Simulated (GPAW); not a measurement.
# Core-hole calculation of the O K edge in Cu2O (Cuprite, Pn-3m)

How does the O K edge of Cu2O (Cuprite, Pn-3m) move when the bonds are compressed or stretched?

Method: X-ray absorption from dipole matrix elements to empty bands, plane-wave PAW PBE+U, in GPAW 26.7.0.

This is a report of a sequence of runs, with most program output left out.

The database entry behind the starting cell differs from later determinations by our own check (0.1 to 0.3 % short, probably kX units), so it need not match the best structure at ambient conditions.

### Step 1. The starting structure

Symmetry: Pn-3m, No. 224, cubic system. Conventional cell: a = 4.260 Å, b = 4.260 Å, c = 4.260 Å, α = 90.00°, β = 90.00°, γ = 90.00°. Nearest to Cu lie 2 O at 1.84 Å. Nearest to O lie 4 Cu at 1.84 Å. Farther neighbours and most contacts between anions are not listed.

As a file:

```cif
data_structure
_symmetry_space_group_name_H-M 'P 1'
_symmetry_Int_Tables_number 1
_cell_length_a 4.2600
_cell_length_b 4.2600
_cell_length_c 4.2600
_cell_angle_alpha 90.000
_cell_angle_beta 90.000
_cell_angle_gamma 90.000
_cell_volume 77.31
loop_
_atom_site_label
_atom_site_type_symbol
_atom_site_fract_x
_atom_site_fract_y
_atom_site_fract_z
_atom_site_occupancy
Cu1 Cu 0.75000 0.25000 0.75000 1
Cu2 Cu 0.75000 0.75000 0.25000 1
Cu3 Cu 0.25000 0.75000 0.75000 1
Cu4 Cu 0.25000 0.25000 0.25000 1
O5 O 0.50000 0.50000 0.50000 1
O6 O 0.00000 0.00000 0.00000 1
```

### Step 2. The field without a hole

The ground state comes first: it tells whether the system has a gap, which decides how the excited electron is treated.

File scf.py:

```python
import numpy as np
from ase import Atoms
from ase.parallel import parprint, paropen
from gpaw import GPAW, PW, FermiDirac, Mixer, MixerDif, setup_paths
from gpaw.test import gen
setup_paths.insert(0, '.')
gen('O', name='nch1s', xcname='PBE', corehole=(1, 0, 0), write_xml=True)
from gpaw.mpi import world
world.barrier()

atoms = Atoms('Cu4O2',
    cell=[[4.26, 0, 0],
     [0, 4.26, 0],
     [0, 0, 4.26]],
    scaled_positions=[[0.75, 0.25, 0.75],
     [0.75, 0.75, 0.25],
     [0.25, 0.75, 0.75],
     [0.25, 0.25, 0.25],
     [0.5, 0.5, 0.5],
     [0, 0, 0]],
    magmoms=[1.0, -1.0, 1.0, -1.0, 0.0, 0.0],
    pbc=True)
atoms.calc = calc = GPAW(legacy_gpaw=True, mode=PW(500, force_complex_dtype=True), xc='PBE', setups={'Cu': ':d,5', 4: 'nch1s'},
    kpts={'size': (6, 6, 6), 'gamma': True}, occupations=FermiDirac(0.05),
    charge=0, mixer=MixerDif(0.05, 8, 50), maxiter=150,
    convergence={'density': 0.0001, 'eigenstates': 1e-6}, txt='scf.txt')
energy = atoms.get_potential_energy() + calc.get_reference_energy()
ef = calc.get_fermi_level()
out = dict(energy=energy, fermi=ef, forces=atoms.get_forces().tolist(), magmoms=atoms.get_magnetic_moments().tolist())
parprint(f'all-electron energy {energy:.4f} eV, Fermi level {ef:.4f} eV')
ev = np.array([[calc.get_eigenvalues(k, s) for k in range(len(calc.get_ibz_k_points()))] for s in range(calc.get_number_of_spins())])
out['homo'], out['lumo'], out['counts'] = ev[ev < ef].max(), ev[ev > ef].min(), sorted(set((ev < ef).sum((0, 2)).tolist()))
out['filled'] = (ev[:, 0] < ef).sum(1).tolist()
import json
with paropen('out.json', 'w') as f:
    json.dump(out, f)
```

The run is started by

```console
$ OMP_NUM_THREADS=1 mpirun -n 4 gpaw python scf.py
```

Run time: 42 s. Hardware: 4 MPI ranks of Arm Neoverse V1, shared host; peak memory 0.3 GiB.

The mesh shows a gap of 0.79 eV, so the hole is first treated in a charged cell, without the excited electron.

### Step 3. Reference energy of the supercell

The photon energy needs a difference of total energies, so the cell and mesh of the coming hole run are first run without a hole.

scf.py: that of step 2 with these lines changed.

```diff
@@ -10,16 +10,22 @@
 
-atoms = Atoms('Cu4O2',
-    cell=[[4.26, 0, 0],
-     [0, 4.26, 0],
-     [0, 0, 4.26]],
-    scaled_positions=[[0.75, 0.25, 0.75],
-     [0.75, 0.75, 0.25],
-     [0.25, 0.75, 0.75],
-     [0.25, 0.25, 0.25],
-     [0.5, 0.5, 0.5],
-     [0, 0, 0]],
-    magmoms=[1.0, -1.0, 1.0, -1.0, 0.0, 0.0],
+atoms = Atoms('Cu8O4',
+    cell=[[4.26, 0, 4.26],
+     [0, 4.26, 4.26],
+     [-4.26, 0, 4.26]],
+    scaled_positions=[[0.625, 0.25, 0.875],
+     [0.125, 0.25, 0.375],
+     [0.125, 0.75, 0.375],
+     [0.625, 0.75, 0.875],
+     [0.125, 0.75, 0.875],
+     [0.625, 0.75, 0.375],
+     [0.125, 0.25, 0.875],
+     [0.625, 0.25, 0.375],
+     [0.25, 0.5, 0.75],
+     [0.75, 0.5, 0.25],
+     [0, 0, 0],
+     [0.5, 0, 0.5]],
+    magmoms=[1.0, 1.0, -1.0, -1.0, 1.0, 1.0, -1.0, -1.0, 0.0, 0.0, 0.0, 0.0],
     pbc=True)
-atoms.calc = calc = GPAW(legacy_gpaw=True, mode=PW(500, force_complex_dtype=True), xc='PBE', setups={'Cu': ':d,5', 4: 'nch1s'},
-    kpts={'size': (6, 6, 6), 'gamma': True}, occupations=FermiDirac(0.05),
+atoms.calc = calc = GPAW(legacy_gpaw=True, mode=PW(500, force_complex_dtype=True), xc='PBE', setups={'Cu': ':d,5', 8: 'nch1s'},
+    kpts={'size': (4, 4, 4), 'gamma': True}, occupations=FermiDirac(0.02),
     charge=0, mixer=MixerDif(0.05, 8, 50), maxiter=150,
```

The job ended after 73 s (4 MPI ranks; peak memory 0.47 GiB).

Reference energy: -368385.368 eV with the cores included.

### Step 4. Spectrum with FCH, O atom 5

The holes are 6.0 Å apart. In GPAW the data set carries the hole's charge, so charge=0 means a charged cell and charge=-1 a neutral one. The excited electron is left out and a uniform background balances the charge. After the field has converged, empty bands are computed with the density fixed and the dipole matrix elements are summed.

The absorber has 4 Cu at 1.84 Å (tetrahedral, site symmetry -43m).

File xas.py:

```python
import numpy as np
from ase import Atoms
from ase.parallel import parprint, paropen
from gpaw import GPAW, PW, FermiDirac, Mixer, MixerDif, setup_paths
from gpaw.test import gen
setup_paths.insert(0, '.')
gen('O', name='fch1s', xcname='PBE', corehole=(1, 0, 1), write_xml=True)
from gpaw.mpi import world
world.barrier()

atoms = Atoms('Cu8O4',
    cell=[[4.26, 0, 4.26],
     [0, 4.26, 4.26],
     [-4.26, 0, 4.26]],
    scaled_positions=[[0.625, 0.25, 0.875],
     [0.125, 0.25, 0.375],
     [0.125, 0.75, 0.375],
     [0.625, 0.75, 0.875],
     [0.125, 0.75, 0.875],
     [0.625, 0.75, 0.375],
     [0.125, 0.25, 0.875],
     [0.625, 0.25, 0.375],
     [0.25, 0.5, 0.75],
     [0.75, 0.5, 0.25],
     [0, 0, 0],
     [0.5, 0, 0.5]],
    magmoms=[1.0, 1.0, -1.0, -1.0, 1.0, 1.0, -1.0, -1.0, 0.0, 0.0, 0.0, 0.0],
    pbc=True)
atoms.calc = calc = GPAW(legacy_gpaw=True, mode=PW(500, force_complex_dtype=True), xc='PBE', setups={'Cu': ':d,5', 8: 'fch1s'},
    kpts={'size': (4, 4, 4), 'gamma': True}, occupations=FermiDirac(0.02),
    charge=0, mixer=MixerDif(0.05, 8, 50), maxiter=150,
    convergence={'density': 0.0001, 'eigenstates': 1e-6}, txt='scf.txt')
energy = atoms.get_potential_energy() + calc.get_reference_energy()
ef = calc.get_fermi_level()
out = dict(energy=energy, fermi=ef, forces=atoms.get_forces().tolist(), magmoms=atoms.get_magnetic_moments().tolist())
parprint(f'all-electron energy {energy:.4f} eV, Fermi level {ef:.4f} eV')
ev = np.array([[calc.get_eigenvalues(k, s) for k in range(len(calc.get_ibz_k_points()))] for s in range(calc.get_number_of_spins())])
out['homo'], out['lumo'], out['counts'] = ev[ev < ef].max(), ev[ev > ef].min(), sorted(set((ev < ef).sum((0, 2)).tolist()))
out['filled'] = (ev[:, 0] < ef).sum(1).tolist()

from ase.units import Ha
from gpaw.xas import dipole_matrix_elements
nb = int(calc.get_number_of_electrons() / 2) + 95
top, nb = nb, nb + 8 + nb // 12
nscf = calc.fixed_density(kpts={'size': (6, 6, 6), 'gamma': True}, nbands=nb,
    convergence={'bands': top, 'eigenstates': 5e-3}, maxiter=60, txt='nscf.txt')
cell = atoms.cell.array
ops = [cell.T @ U.T @ np.linalg.inv(cell.T) for U in nscf.wfs.kd.symmetry.op_scc]
filled = [56, 56]  # bands filled in the ground state, by spin
E = np.arange(-6, 34, 0.1)
fwhm = np.interp(E, [4, 25], [0.9, 3.5])
Y, X, zero, highest = 0, 0, 1e9, 1e9
for spin in range(nscf.get_number_of_spins()):
    wfs = nscf.wfs
    mine = wfs.bd.get_slice()  # this rank's bands
    A = dipole_matrix_elements(wfs.setups[8])
    eps = np.zeros((wfs.kd.nibzkpts, nb))
    d = np.zeros((3, A.shape[1], wfs.kd.nibzkpts, nb), complex)
    for kpt in wfs.kpt_u:
        if kpt.s == spin and 8 in kpt.P_ani:
            eps[kpt.k, mine] = kpt.eps_n * Ha
            d[:, :, kpt.k, mine] = (kpt.weight * wfs.nspins / 2) ** 0.5 * np.inner(A, kpt.P_ani[8])
    world.sum(eps)
    world.sum(d)
    T = np.einsum('amkn,bmkn->abkn', d, d.conj()).real
    T = sum(np.einsum('ai,ijkn,bj->abkn', R, T, R) for R in ops) / len(ops)
    empty = np.ones_like(eps, bool) & (np.arange(nb) >= filled[spin])
    zero, highest = min(zero, eps[empty].min()), min(highest, eps[:, top - 1].min())
    lines = [(eps, T, empty)] if spin == 0 else lines + [(eps, T, empty)]
for eps, T, empty in lines:
    f = np.einsum('aakn->akn', T).reshape(3, -1)
    x = eps.ravel() - zero
    w = np.interp(x, E, fwhm) / 2.35482
    g = np.exp(-0.5 * ((E[:, None] - x) / w) ** 2) / (w * (2 * np.pi) ** 0.5)
    Y = Y + (f * empty.ravel()) @ g.T
    X = X + (f * ~empty.ravel()) @ g.T
out.update(E=E.round(2).tolist(), xas=Y.tolist(), xes=X.tolist(), zero=zero, valid=highest - zero, nk=len(eps), nb=nb)
for i in range(0, len(E), 10):
    parprint(f'{E[i]:7.2f}', *(f'{v:10.3e}' for v in Y[:, i]))
import json
with paropen('out.json', 'w') as f:
    json.dump(out, f)
```

The run is started by

```console
$ OMP_NUM_THREADS=1 mpirun -n 4 gpaw python xas.py
```

Elapsed: 5.3 min, on 4 MPI ranks; peak memory 0.84 GiB; 21 min of CPU time.

The O K spectrum, O atom 5, full core hole (charged cell) (energy from the lowest empty level; intensity scaled to a mean of 1 over the first 20 eV):

```tsv
E (eV)	intensity
-2.0	0.00
-1.5	0.00
-1.0	0.00
-0.5	0.00
0.0	0.03
0.5	0.15
1.0	0.52
1.5	1.38
2.0	2.35
2.5	2.82
3.0	2.44
3.5	1.46
4.0	0.79
4.5	0.76
5.0	0.72
5.5	0.60
6.0	0.50
6.5	0.50
7.0	0.60
7.5	0.75
8.0	0.83
8.5	0.79
9.0	0.75
9.5	0.76
10.0	0.83
10.5	0.94
11.0	1.10
11.5	1.30
12.0	1.45
12.5	1.51
13.0	1.45
13.5	1.34
14.0	1.25
14.5	1.17
15.0	1.10
15.5	1.01
16.0	0.91
16.5	0.81
17.0	0.72
17.5	0.66
18.0	0.63
18.5	0.62
19.0	0.62
19.5	0.64
20.0	0.67
20.5	0.71
21.0	0.76
21.5	0.80
22.0	0.84
22.5	0.86
23.0	0.85
23.5	0.81
24.0	0.75
24.5	0.68
25.0	0.62
25.5	0.56
26.0	0.53
26.5	0.54
27.0	0.57
27.5	0.63
28.0	0.72
28.5	0.83
29.0	0.93
29.5	1.01
30.0	1.07
30.5	1.09
31.0	1.09
31.5	1.05
32.0	1.00
```

Main maxima below 24 eV (height): 2.5 eV (2.82), 8.0 eV (0.83), 12.5 eV (1.51) and 22.6 eV (0.86). A K edge sees empty p states on the absorber.

The hole costs E(hole) − E(ground) = 524.59 eV, and the lowest empty level of the hole cell on the spectrum's mesh lies at 5.28 eV, which puts the zero at 529.87 eV. The functional and the charged cell's background leave an error of a few eV in such absolute values.

### Step 5. Supercell without a hole, the energy reference

The cell changes for the next run, so it gets a reference energy of its own.

The cell differs from the one that the last finished run ended in (a 6.025 → 5.902 Å, b 6.025 → 5.902 Å, c 6.025 → 5.902 Å).

scf.py: that of step 3 with these lines changed.

```diff
@@ -11,5 +11,5 @@
 atoms = Atoms('Cu8O4',
-    cell=[[4.26, 0, 4.26],
-     [0, 4.26, 4.26],
-     [-4.26, 0, 4.26]],
+    cell=[[4.17303682, 0, 4.17303682],
+     [0, 4.17303682, 4.17303682],
+     [-4.17303682, 0, 4.17303682]],
     scaled_positions=[[0.625, 0.25, 0.875],
```

The run is started by

```console
$ OMP_NUM_THREADS=1 mpirun -n 4 gpaw python scf.py
```

It took 72 s on 4 MPI ranks; peak memory 0.49 GiB.

Reference energy: -368384.724 eV with the cores included.

### Step 6. Spectrum with FCH, O atom 5

Shorter bonds are expected to push antibonding states and scattering resonances up, and longer ones down; the cell is scaled to test that.

Changed against the first core-hole run: volume scale from 1 to 0.94.

xas.py: that of step 4 with these lines changed.

```diff
@@ -11,5 +11,5 @@
 atoms = Atoms('Cu8O4',
-    cell=[[4.26, 0, 4.26],
-     [0, 4.26, 4.26],
-     [-4.26, 0, 4.26]],
+    cell=[[4.17303682, 0, 4.17303682],
+     [0, 4.17303682, 4.17303682],
+     [-4.17303682, 0, 4.17303682]],
     scaled_positions=[[0.625, 0.25, 0.875],
@@ -42,3 +42,3 @@
 from gpaw.xas import dipole_matrix_elements
-nb = int(calc.get_number_of_electrons() / 2) + 95
+nb = int(calc.get_number_of_electrons() / 2) + 89
 top, nb = nb, nb + 8 + nb // 12
```

The run is started by

```console
$ OMP_NUM_THREADS=1 mpirun -n 4 gpaw python xas.py
```

Run time: 5 min. Hardware: 4 MPI ranks; peak memory 0.85 GiB.

```tsv
E (eV)	first run	this run
-2.0	0.00	0.00
-1.0	0.00	0.00
0.0	0.03	0.03
1.0	0.52	0.62
2.0	2.35	2.65
3.0	2.44	2.20
4.0	0.79	0.73
5.0	0.72	0.73
6.0	0.50	0.48
7.0	0.60	0.53
8.0	0.83	0.80
9.0	0.75	0.75
10.0	0.83	0.77
11.0	1.10	0.99
12.0	1.45	1.37
13.0	1.45	1.52
14.0	1.25	1.31
15.0	1.10	1.15
16.0	0.91	0.99
17.0	0.72	0.78
18.0	0.63	0.62
19.0	0.62	0.58
20.0	0.67	0.63
21.0	0.76	0.71
22.0	0.84	0.81
23.0	0.85	0.86
24.0	0.75	0.82
25.0	0.62	0.70
26.0	0.53	0.58
27.0	0.57	0.52
28.0	0.72	0.58
29.0	0.93	0.74
30.0	1.07	0.93
31.0	1.09	1.06
32.0	1.00	1.07
```

Against the first run the r.m.s. difference is 8 %. The highest intensity below 16 eV goes from 2.5 eV (2.82) to 2.3 eV (2.88).

The photon energy of the zero moves by +0.39 eV.

### Step 7. Reference energy of the supercell

The cell differs from the one that the last finished run ended in (a 5.902 → 5.964 Å, b 5.902 → 5.964 Å, c 5.902 → 5.964 Å).

scf.py: that of step 5 with these lines changed.

```diff
@@ -11,5 +11,5 @@
 atoms = Atoms('Cu8O4',
-    cell=[[4.17303682, 0, 4.17303682],
-     [0, 4.17303682, 4.17303682],
-     [-4.17303682, 0, 4.17303682]],
+    cell=[[4.21696675, 0, 4.21696675],
+     [0, 4.21696675, 4.21696675],
+     [-4.21696675, 0, 4.21696675]],
     scaled_positions=[[0.625, 0.25, 0.875],
```

The run is started by

```console
$ OMP_NUM_THREADS=1 mpirun -n 4 gpaw python scf.py
```

Elapsed: 72 s, on 4 MPI ranks; peak memory 0.48 GiB.

Reference energy: -368385.120 eV with the cores included.

### Step 8. Spectrum with FCH, O atom 5

Changed against the first core-hole run: volume scale from 1 to 0.97.

xas.py: that of step 6 with these lines changed.

```diff
@@ -11,5 +11,5 @@
 atoms = Atoms('Cu8O4',
-    cell=[[4.17303682, 0, 4.17303682],
-     [0, 4.17303682, 4.17303682],
-     [-4.17303682, 0, 4.17303682]],
+    cell=[[4.21696675, 0, 4.21696675],
+     [0, 4.21696675, 4.21696675],
+     [-4.21696675, 0, 4.21696675]],
     scaled_positions=[[0.625, 0.25, 0.875],
@@ -42,3 +42,3 @@
 from gpaw.xas import dipole_matrix_elements
-nb = int(calc.get_number_of_electrons() / 2) + 89
+nb = int(calc.get_number_of_electrons() / 2) + 92
 top, nb = nb, nb + 8 + nb // 12
```

The run is started by

```console
$ OMP_NUM_THREADS=1 mpirun -n 4 gpaw python xas.py
```

It took 5.2 min on 4 MPI ranks; peak memory 0.87 GiB; 21 min of CPU time.

```tsv
E (eV)	first run	this run
-2.0	0.00	0.00
-1.0	0.00	0.00
0.0	0.03	0.03
1.0	0.52	0.56
2.0	2.35	2.50
3.0	2.44	2.33
4.0	0.79	0.76
5.0	0.72	0.73
6.0	0.50	0.49
7.0	0.60	0.56
8.0	0.83	0.82
9.0	0.75	0.75
10.0	0.83	0.80
11.0	1.10	1.05
12.0	1.45	1.42
13.0	1.45	1.49
14.0	1.25	1.28
15.0	1.10	1.12
16.0	0.91	0.95
17.0	0.72	0.75
18.0	0.63	0.62
19.0	0.62	0.60
20.0	0.67	0.65
21.0	0.76	0.74
22.0	0.84	0.83
23.0	0.85	0.86
24.0	0.75	0.79
25.0	0.62	0.66
26.0	0.53	0.55
27.0	0.57	0.53
28.0	0.72	0.64
29.0	0.93	0.83
30.0	1.07	1.01
31.0	1.09	1.09
32.0	1.00	1.04
```

The scaled spectrum changes by 4 % r.m.s. The highest intensity below 16 eV goes from 2.5 eV (2.82) to 2.4 eV (2.85).

The photon energy of the zero moves by +0.19 eV.

### Step 9. Reference energy of the supercell

The cell differs from the one that the last finished run ended in (a 5.964 → 6.084 Å, b 5.964 → 6.084 Å, c 5.964 → 6.084 Å).

scf.py: that of step 7 with these lines changed.

```diff
@@ -11,5 +11,5 @@
 atoms = Atoms('Cu8O4',
-    cell=[[4.21696675, 0, 4.21696675],
-     [0, 4.21696675, 4.21696675],
-     [-4.21696675, 0, 4.21696675]],
+    cell=[[4.30218096, 0, 4.30218096],
+     [0, 4.30218096, 4.30218096],
+     [-4.30218096, 0, 4.30218096]],
     scaled_positions=[[0.625, 0.25, 0.875],
```

The run is started by

```console
$ OMP_NUM_THREADS=1 mpirun -n 4 gpaw python scf.py
```

The job ended after 75 s (4 MPI ranks; peak memory 0.47 GiB).

Reference energy: -368385.488 eV with the cores included.

### Step 10. Spectrum with FCH, O atom 5

Changed against the first core-hole run: volume scale from 1 to 1.03.

xas.py: that of step 8 with these lines changed.

```diff
@@ -11,5 +11,5 @@
 atoms = Atoms('Cu8O4',
-    cell=[[4.21696675, 0, 4.21696675],
-     [0, 4.21696675, 4.21696675],
-     [-4.21696675, 0, 4.21696675]],
+    cell=[[4.30218096, 0, 4.30218096],
+     [0, 4.30218096, 4.30218096],
+     [-4.30218096, 0, 4.30218096]],
     scaled_positions=[[0.625, 0.25, 0.875],
@@ -42,3 +42,3 @@
 from gpaw.xas import dipole_matrix_elements
-nb = int(calc.get_number_of_electrons() / 2) + 92
+nb = int(calc.get_number_of_electrons() / 2) + 98
 top, nb = nb, nb + 8 + nb // 12
```

The run is started by

```console
$ OMP_NUM_THREADS=1 mpirun -n 4 gpaw python xas.py
```

Run time: 5.7 min. Hardware: 4 MPI ranks; peak memory 0.9 GiB; 23 min of CPU time.

```tsv
E (eV)	first run	this run
-2.0	0.00	0.00
-1.0	0.00	0.00
0.0	0.03	0.03
1.0	0.52	0.50
2.0	2.35	2.21
3.0	2.44	2.54
4.0	0.79	0.82
5.0	0.72	0.72
6.0	0.50	0.51
7.0	0.60	0.64
8.0	0.83	0.83
9.0	0.75	0.75
10.0	0.83	0.86
11.0	1.10	1.16
12.0	1.45	1.47
13.0	1.45	1.41
14.0	1.25	1.23
15.0	1.10	1.07
16.0	0.91	0.88
17.0	0.72	0.71
18.0	0.63	0.63
19.0	0.62	0.64
20.0	0.67	0.69
21.0	0.76	0.78
22.0	0.84	0.85
23.0	0.85	0.83
24.0	0.75	0.71
25.0	0.62	0.58
26.0	0.53	0.54
27.0	0.57	0.62
28.0	0.72	0.81
29.0	0.93	1.00
30.0	1.07	1.10
31.0	1.09	1.06
32.0	1.00	0.96
```

Against the first run the r.m.s. difference is 4 %. The highest intensity below 16 eV goes from 2.5 eV (2.82) to 2.6 eV (2.81).

The photon energy of the zero moves by -0.18 eV.

### Step 11. Reference energy of the supercell

The cell differs from the one that the last finished run ended in (a 6.084 → 6.143 Å, b 6.084 → 6.143 Å, c 6.084 → 6.143 Å).

scf.py: that of step 9 with these lines changed.

```diff
@@ -11,5 +11,5 @@
 atoms = Atoms('Cu8O4',
-    cell=[[4.30218096, 0, 4.30218096],
-     [0, 4.30218096, 4.30218096],
-     [-4.30218096, 0, 4.30218096]],
+    cell=[[4.34355062, 0, 4.34355062],
+     [0, 4.34355062, 4.34355062],
+     [-4.34355062, 0, 4.34355062]],
     scaled_positions=[[0.625, 0.25, 0.875],
```

The run is started by

```console
$ OMP_NUM_THREADS=1 mpirun -n 4 gpaw python scf.py
```

Elapsed: 79 s, on 4 MPI ranks; peak memory 0.47 GiB; 5.2 min of CPU time.

Reference energy: -368385.557 eV with the cores included.

(Part 1 of 2 ends here.)

[Logs are printed without paths, hosts, clocks, repeated set-up lines and the standing remarks that a program may print on its own settings, such as how far it seeks lower states.]

[Hosts, paths, dates, database ids (printed as entryN), source tags and the programs' standing remarks are cut or masked in the printed files.]

[Lists of maxima count a maximum above −3 eV only where it reaches 4 % of the highest in the window and stands out from its surroundings by 2 % of it (1.5 % where it reaches 55 %); shoulders and weaker maxima are passed over, and of the rest the first, up to two pre-edge ones and the few strongest are named.]
